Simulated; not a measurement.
## Magnetic state of FePt3 (Isoferroplatinum) from several starts: cost of one run

PBEsol; plane-wave spin-polarised DFT, collinear, default PAW files, self-consistent single point. The cell holds 8 atoms.

The cell is doubled to 8 atoms to hold this order.

File input.yaml:

```yaml
crystal:
  lattice:
    - [3.864, 0.0, 0.0]
    - [0.0, 7.728, 0.0]
    - [0.0, 3.864, 3.864]
  atoms:
    - { symbol: Fe, position: [0.0, 0.0, 0.0], spin: 2.8 }
    - { symbol: Fe, position: [0.0, 0.5, 0.0], spin: -2.8 }
    - { symbol: Pt, position: [0.0, 0.0, 0.5] }
    - { symbol: Pt, position: [0.0, 0.5, 0.5] }
    - { symbol: Pt, position: [0.5, 0.75, 0.5] }
    - { symbol: Pt, position: [0.5, 0.25, 0.5] }
    - { symbol: Pt, position: [0.5, 0.25, 0.0] }
    - { symbol: Pt, position: [0.5, 0.75, 0.0] }
magnetization:
  spin_polarized: true
kpoints:
  mp_grid: { grid: [10, 5, 10] }
hamiltonian:
  xc: pbesol
scf:
  occupations: { method: fermi_dirac, width: 0.15 }
checkpoint:
  write: ground.run
  compress: false
  write_wavefunctions: false
  write_every: 100000
```

Launch:

```sh
dft run input.yaml --threads 2 --pin off --max-ram 5120MiB --backend cpu --events-out ev --progress --plain --runs-dir out
```

The cutoff in use is 420 eV. For reference, a run of the same kind (4 atoms, 56 k-points, 45 bands, 1,141 plane waves and two spins; 13 SCF cycles) took 11 s and 0.5 GiB on the same hardware.

Q: Estimate wall time and peak memory on 2 threads of Arm Neoverse V1, shared host.

A cutoff of 420 eV is a sphere of radius 10.5 Å⁻¹, so a cell of 115 Å³ holds about V·G³/6π² = 2,255 plane waves. Symmetry cuts the 10×5×10 mesh from 500 to 72 points. The run has 72 k-points, 89 bands, 2,273 plane waves and two spins. Taking the work of a cycle as k-points × spins × bands × plane waves, that is 5.1 times the reference, or 57 s at the reference's 13 cycles. The run needed 12 SCF cycles, which makes it about 52 s. One copy of the wavefunctions takes 0.43 GiB at 16 bytes a coefficient, against 0.086 GiB in the reference; grids, projectors and work arrays come on top. Measured: about 44 s, with a peak of 1.1 GiB. The estimate holds within 25 %.

[Logs and program files are shortened in this print: banners, set-up blocks, solver, clock and traceback lines can be left out without a mark of their own.]

[Logs are printed without paths, hosts, clocks, repeated set-up lines and the standing remarks that a program may print on its own settings, such as how far it seeks lower states.]

[Hosts, paths, dates, database ids (printed as entryN), source tags and the programs' standing remarks are cut or masked in the printed files.]

[Where a cell is said to come from a database of computed structures, the database is the Materials Project.]
